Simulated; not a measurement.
# SiC (P6_3mc): Br_C, q = +1, part 2 of 2

One charge state (+1) of a substitutional impurity in SiC (P6_3mc), run in a cell of 108 host atoms with 1 C taken out and 1 Br put in.

Plane-wave PAW DFT, r2SCAN; relaxation and single points of a defect supercell at fixed charge in a uniform background.

So far: Set-up; Geometry, r2SCAN.

## (3) Single point

Level of this step: plane-wave PAW DFT, r2SCAN; single point of a charged defect supercell on the structure relaxed with r2SCAN; PAW set soft_1.

The relaxed structure is kept and the sampling changed to a 2×2×2 shifted mesh. This run also reports how far each state near the gap is spread.

The sampling is now a 2×2×2 shifted mesh.

The input, qp1.point/input.yaml:

```yaml
crystal:
  checkpoint: "../qp1.relax.run"
  host: checkpoint
total_charge: 1
basis:
  ecutwfc: 500
  xc_grid: 2
hamiltonian:
  xc: r2scan
  pseudopotentials: { kind: paw, paw: { folder: soft_1 } }
kpoints:
  mp_grid: { grid: [2, 2, 2], shift: [0.5, 0.5, 0.5] }
scf:
  occupations: { method: fermi_dirac, width: 0.01 }
  max_iter: 60
output:
  forces: true
  eigenvalues: true
  charged_corrections:
    epsilon: [7.09, 7.09, 7.35]
    static_epsilon: [10.43, 10.43, 10.95]
    defect_position: [0.555556, 0.444444, 0.541528]
  eigenstates: { localisation: true }
  populations: true
  band_densities: [{ bands: [v1, v1] }, { bands: [c1, c1] }]
  write_density: true
  write_potential: true
  volumetric_format: npy
  elf: true
checkpoint:
  read: "../qp1.relax.run"
  write: "../qp1.point.run"
  compress: false
  write_wavefunctions: false
  write_every: 100000
```

Started as:

```sh
> dft run input.yaml --threads 8 --pin off --max-ram 15073MiB --backend cpu --events-out ev --progress --plain --runs-dir out
```

Numbers of over 12 decimals in the logs are rounded to 6 here.

The program printed:

```text
[...]
crystal.checkpoint: the structure is that of <dir>, a `relax` run, at its step 9: its result, under r2scan at a charge of 1 e; 108 atoms read, 0 with a starting moment; crystal.structure_sha256 for this input is
[...]
Crystal: 108 atoms, lattice volume = 1116.095 Å³
Basis set: ecut = 500 eV, 28399 PW (Γ), exchange–correlation on 144×144×240 points (8 copies of the dense FFT grid, shifted against one another)
Bands: 325, of which v1, the nominal top of the filled ones, is band 217 counted from 1 (216 counted from 0)
Symmetry: 1 space group operations
[...]
k-points: 4 of 8 (time reversal used)
[...]
SCF iter   7: F=-50676.682623 eV  HF=-50676.682623 eV  |F-HF|=9.56e-9  |Δ(HF+E_count)|=   1.63e-7  Δρ=2.06e-6  dr2=5.65e-8  dr2_τ=4.07e-9  ethr=2.30e-11  ⟨swp⟩=14.2  Hψ=10008  notcnv=0
SCF 1 converged in 7 iterations: F = -50676.682623 eV  dr2 = 5.65e-8
[...]
SCF converged after 7 iterations
Free energy (F): -50676.682623 eV
[...]
Internal energy: -50676.682623 eV  (E = F + TS)
E sigma→0 (E₀):  -50676.682623 eV
Fermi energy:    11.805445 eV
[...]
--- Forces (eV/Å), atoms counted from 1 ---
  atom   1  Si    -0.02233687     0.00257504     0.00538621
  atom   2  Si    -0.01873469     0.00220089     0.10583470
  [... 20 atoms left out ...]
  atom  23  C     -0.10978548     0.11429503    -0.08109850
  [... 23 atoms left out ...]
  atom  47  C      0.06592781     0.04081839     0.04943282
  [... 3 atoms left out ...]
  atom  51  Si    -0.04994493     0.04582855    -0.09000448
  [... 1 atom left out ...]
  atom  53  Si     0.19956154    -0.11379758     0.17135037
  [... 5 atoms left out ...]
  atom  59  Br     0.05517731    -0.04567365     0.08042000
  [... 11 atoms left out ...]
  atom  71  C     -0.15659529     0.03170637    -0.07209609
  [... 17 atoms left out ...]
  atom  89  Si     0.04518990    -0.02408691    -0.02390821
  [... 5 atoms left out ...]
  atom  95  C      0.00549093    -0.05253792     0.04929249
  [... 5 atoms left out ...]
  atom 101  Si     0.17183095    -0.08035739     0.16507493
  [... 5 atoms left out ...]
  atom 107  C     -0.30285616    -0.01100108    -0.23878380
  [... 1 atom left out ...]
  max |Σ_I F_I| component: 2.49e-2 eV/Å
[...]
F Makov-Payne    = n/a  (the rows are of the electrons' constant alone; dft place-levels tells what screens the charge)
[...]
--- Band table (eV) ---
[...]
[... further k-points left out ...]
--- Löwdin populations: 108 sites ---
  site symbol       q [e]
     0     Si      2.9269
     1     Si      2.9284
  [... 20 atoms left out ...]
    22      C      4.9710
  [... 23 atoms left out ...]
    46      C      4.9760
  [... 3 atoms left out ...]
    50     Si      3.0681
  [... 1 atom left out ...]
    52     Si      3.0641
  [... 5 atoms left out ...]
    58     Br      6.7061
  [... 11 atoms left out ...]
    70      C      4.9706
  [... 17 atoms left out ...]
    88     Si      3.0110
  [... 5 atoms left out ...]
    94      C      4.9751
  [... 5 atoms left out ...]
   100     Si      3.0785
  [... 5 atoms left out ...]
   106      C      4.9632
  [... 1 atom left out ...]
  spilling = 0.010675 (of n_electrons = 434.000000)
--- Band densities, each state counted as filled ---
  window                                       electrons  max residual (eV)  cut levels
  bands: [v1, v1]                               2.000000             1.7e-9           0
  bands: [c1, c1]                               2.000000             3.0e-4           0
```

Elapsed: 2 min, on 8 threads of Arm Neoverse V1, shared host; peak memory 8.2 GiB; 16 min of CPU time.

Under r2SCAN at a 2×2×2 shifted mesh the largest force component on this structure is 0.30 eV/Å, so it isn't at rest in these settings.

States next to the filling edge at the first k-point, on the run's own zero (eigenstates.tsv). The participation number counts the atoms that a state is spread over, of 108; bands count from 0.

```csv
spin,band,energy (eV),occupation,participation,largest share on,share
both,211,8.885,2.00,68.1,C94,0.03
both,212,9.022,2.00,74.9,C103,0.03
both,213,9.065,2.00,71.5,C84,0.03
both,214,9.154,2.00,64.5,C43,0.03
both,215,9.280,2.00,71.2,C36,0.03
both,216,11.513,2.00,36.5,Si51,0.08
both,217,12.304,0.00,68.7,Si89,0.06
both,218,12.531,0.00,80.4,Si53,0.02
both,219,12.586,0.00,49.3,Si101,0.09
both,220,12.666,0.00,79.4,Si53,0.04
both,221,12.752,0.00,33.2,Si51,0.12
```

Under r2SCAN at the first k-point of a 2×2×2 shifted mesh, the highest filled state is spread over 36 of 108 atoms, and the lowest empty one, 0.79 eV above it, is spread over 69 of 108 atoms.

Valence electrons by atom (Löwdin), nearest atoms first, with the excess over far atoms of the same element, which can also hold differences between inequivalent host sites (the log counts sites from 0):

```csv
atom,distance from the centre (Å),electrons,excess
Br59,0.05,6.706,-
Si89,2.28,3.011,0.077
Si53,2.38,3.064,0.131
Si101,2.40,3.078,0.145
Si51,2.44,3.068,0.135
C95,3.10,4.975,-0.001
C47,3.10,4.976,0.000
C23,3.10,4.971,-0.005
```

Smooth density of the highest filled band in the ac plane at fractional y = 0.444, through the centre, with atoms of Si and C and Br within 0.45 Å of it.

Ten steps, logarithmic in the rise over the least value, from '_' (0.00 × 1e-2 Å⁻³) to '@' (9.05 × 1e-2 Å⁻³), each cell a mean:
```
____________________________....____________________
____________________..................______________
__________________::::::..________..::::..__________
________..____..::::::..--======--::..::::....____..
..____..::::::::::....==**##%%%%##++::__::::::::::::
..____::::::::::::....==##@@@@@@%%**--__..::::----::
..__..::------::::::..::==**####**--......::::------
..................::----======++====--::..__......::
........____........::--==++++++++==--::......____..
........::........______::------::..........__..::::
::..::==**++------::....++++======....::::::::==++==
::::--++**++========--..==++++==--..::--------==++==
..::::::::....::--====--::::::....::------::........
..::::..________..::--::....______..::::..__________
............__..........::--::::..________________..
::__..::::........__..--====------::..________..::::
..........__________..::--::........____________..::
__________....__________..::==--..__________......__
________..::::..________::==++++::__________..--::..
____________..____________..::::..__________....____
________________________....::::......______________
____________________________________________________
____________________________________________________
____________________________________________________
```
Columns run along a (9.2 Å), rows up along c (15.1 Å). Atoms in or near the plane, at fractional coordinates: Si at (0.22, 0.33), Si at (0.22, 0.67), C at (0.22, 0.21), C at (0.22, 0.54), Si at (0.55, 0.33), Si at (0.56, 0.70), C at (0.56, 0.21), Br at (0.55, 0.54), Si at (0.89, 0.33), Si at (0.89, 0.67), C at (0.89, 0.21), C at (0.89, 0.54).

Smooth density of the lowest empty band in the ac plane at fractional y = 0.444, through the centre, with atoms of Si and C and Br within 0.45 Å of it.

Ten steps, logarithmic in the rise over the least value, from '0' (-0.10 × 1e-2 Å⁻³) to '9' (1.45 × 1e-2 Å⁻³), each cell a mean:
```
54455566655444444445666655
44555555554444444455655554
45544444444444444455544444
44555555555544444555555554
54566777665445555556677666
54567777765445666555667776
54456777655555555545567776
56555555666665444455666555
66655677776665455445566666
56555676666777567654556666
65678987666787079866677998
76668999887666367777777998
67765556788765445778765555
67765555666654445677766555
55555555555444444555556655
66666555555665556765555566
66776545556666567776665556
55555566555555456666555655
44445787544455565555457775
55554455456666556554455544
66654445667765445554444445
55554445566554444444444445
45544444444444444455444444
54444555555444444454555555
```
Columns run along a (9.2 Å), rows up along c (15.1 Å). Atoms in or near the plane, at fractional coordinates: Si at (0.22, 0.33), Si at (0.22, 0.67), C at (0.22, 0.21), C at (0.22, 0.54), Si at (0.55, 0.33), Si at (0.56, 0.70), C at (0.56, 0.21), Br at (0.55, 0.54), Si at (0.89, 0.33), Si at (0.89, 0.67), C at (0.89, 0.21), C at (0.89, 0.54).

Valence density in the ac plane at fractional y = 0.444, through the centre, with atoms of Si and C and Br within 0.45 Å of it. It is the smooth field of the valence electrons, not physical close to the nuclei.

Values in e/Å³, 13 rows by 16 columns, each cell a mean:
```
0.3 0.3 0.1 0.1 0.1 0.2 0.3 0.2 0.1 0.1 0.2 0.3 0.2 0.1 0.1 0.1
0.6 0.6 0.2 0.1 0.1 0.4 0.7 0.4 0.1 0.1 0.3 0.6 0.5 0.2 0.1 0.2
0.3 0.3 0.2 0.1 0.1 0.3 0.4 0.3 0.2 0.2 0.2 0.3 0.3 0.1 0.1 0.1
0.4 0.4 0.3 0.2 0.3 0.4 0.4 0.5 0.3 0.3 0.4 0.4 0.4 0.3 0.2 0.3
0.3 0.3 0.4 0.3 0.3 0.3 0.2 0.3 0.4 0.4 0.3 0.2 0.3 0.3 0.3 0.3
0.2 0.2 0.7 1.4 1.0 0.3 0.2 0.6 0.8 0.8 0.6 0.2 0.3 0.9 1.4 0.8
0.3 0.3 0.6 0.9 0.7 0.3 0.2 0.5 0.7 0.7 0.5 0.2 0.3 0.7 0.9 0.6
0.3 0.3 0.2 0.2 0.2 0.3 0.3 0.2 0.2 0.2 0.2 0.3 0.3 0.2 0.2 0.2
0.4 0.4 0.4 0.2 0.3 0.4 0.4 0.4 0.3 0.2 0.4 0.4 0.4 0.3 0.2 0.4
0.2 0.2 0.5 1.0 0.7 0.2 0.1 0.3 0.9 0.9 0.4 0.1 0.2 0.7 1.0 0.5
0.4 0.3 0.8 1.3 1.1 0.5 0.3 0.6 1.2 1.3 0.7 0.3 0.4 1.1 1.3 0.9
0.2 0.3 0.2 0.1 0.1 0.2 0.3 0.2 0.1 0.1 0.2 0.3 0.2 0.2 0.1 0.2
0.6 0.7 0.3 0.1 0.1 0.5 0.7 0.4 0.1 0.1 0.3 0.7 0.5 0.2 0.1 0.2
```
Columns run along a (9.2 Å), rows up along c (15.1 Å). Atoms in or near the plane, at fractional coordinates: Si at (0.22, 0.33), Si at (0.22, 0.67), C at (0.22, 0.21), C at (0.22, 0.54), Si at (0.55, 0.33), Si at (0.56, 0.70), C at (0.56, 0.21), Br at (0.55, 0.54), Si at (0.89, 0.33), Si at (0.89, 0.67), C at (0.89, 0.21), C at (0.89, 0.54).

From the caveats of place-levels on the r2SCAN run of this state at a 2×2×2 shifted mesh, each cut to its opening words:

- charge +1: it parts from the run at its places by a charge that spreads by about 2.7 Å along one vector (1.4 Å or more is wide), by its potential at epsilon [7.09, 7.09, [...]
- charge +1: the host's ions (past the first shell or, of a walk that freed a part, those that it held) aren't shown at rest: they stand up to 0.063 Å off their sites, 2.71 [...]
- charge +1: its sublattices stand up to 0.0416 Å off the host's, which by the two runs' forces adds about +0.02 eV to its energy against the host's, and moves the band [...]

## (4) Summary of results

| Property | Result |
| --- | --- |
| charge | +1 |
| total moment | none, the run has no spin polarisation |
| energy gained in the first finished relaxation of this state as set up | 15.36 eV, from the randomly displaced start |
| largest displacement from the ideal sites | 0.55 Å |
| neighbours of Br59 | Si 2.32, Si 2.37, Si 2.39, Si 2.41, C 3.06, C 3.07, C 3.08, C 3.11, C 3.12 Å |
| move of Br59 off its site | 0.05 Å |
| highest filled state at the first k-point | spread over 36 of 108 atoms |
| lowest empty state at the first k-point | 0.79 eV above it, spread over 69 of 108 atoms |

In words: At charge +1 the cell relaxes by 15.36 eV from its start (a figure that depends in part on that start) in its first finished relaxation; after the last one (r2SCAN) atoms stand up to 0.55 Å from the ideal sites; at the first k-point the highest filled state is spread over 36 of 108 atoms and the lowest empty one lies 0.79 eV above it. place-levels (r2SCAN) holds charge +1 at 0 μB (lowest) and 2 μB (0.16 eV over the lowest), and puts (+2/+1) at 1.63 eV and (+1/0) at 2.14 eV above the valence top, with a gap of 2.37 eV. The energy fell by 15.361 eV from the randomly displaced start; against the sites as typed, Si51 ends farthest off, by 0.55 Å, once the mean shift is taken out. Against a neutral run at the same places, place-levels reads the difference in charge as wide (2.71 Å where it is widest against the cell, wide from 1.39 Å); the carrier so read can be that of either run. What this leaves open: r2SCAN makes the gap too small and tends to spread out bound carriers; force components of up to 0.30 eV/Å remain in a run at the final settings.

[Logs are printed without paths, hosts, clocks, repeated set-up lines and the standing remarks that a program may print on its own settings, such as how far it seeks lower states.]

[Hosts, paths, dates, database ids (printed as entryN), source tags and the programs' standing remarks are cut or masked in the printed files.]

[A defect's name tells the site on which it was built; relaxed atoms can leave that site.]

[For some hosts the program warned that the k-mesh of the response run may be too coarse for force constants and the static dielectric constant; such warnings are not shown here.]
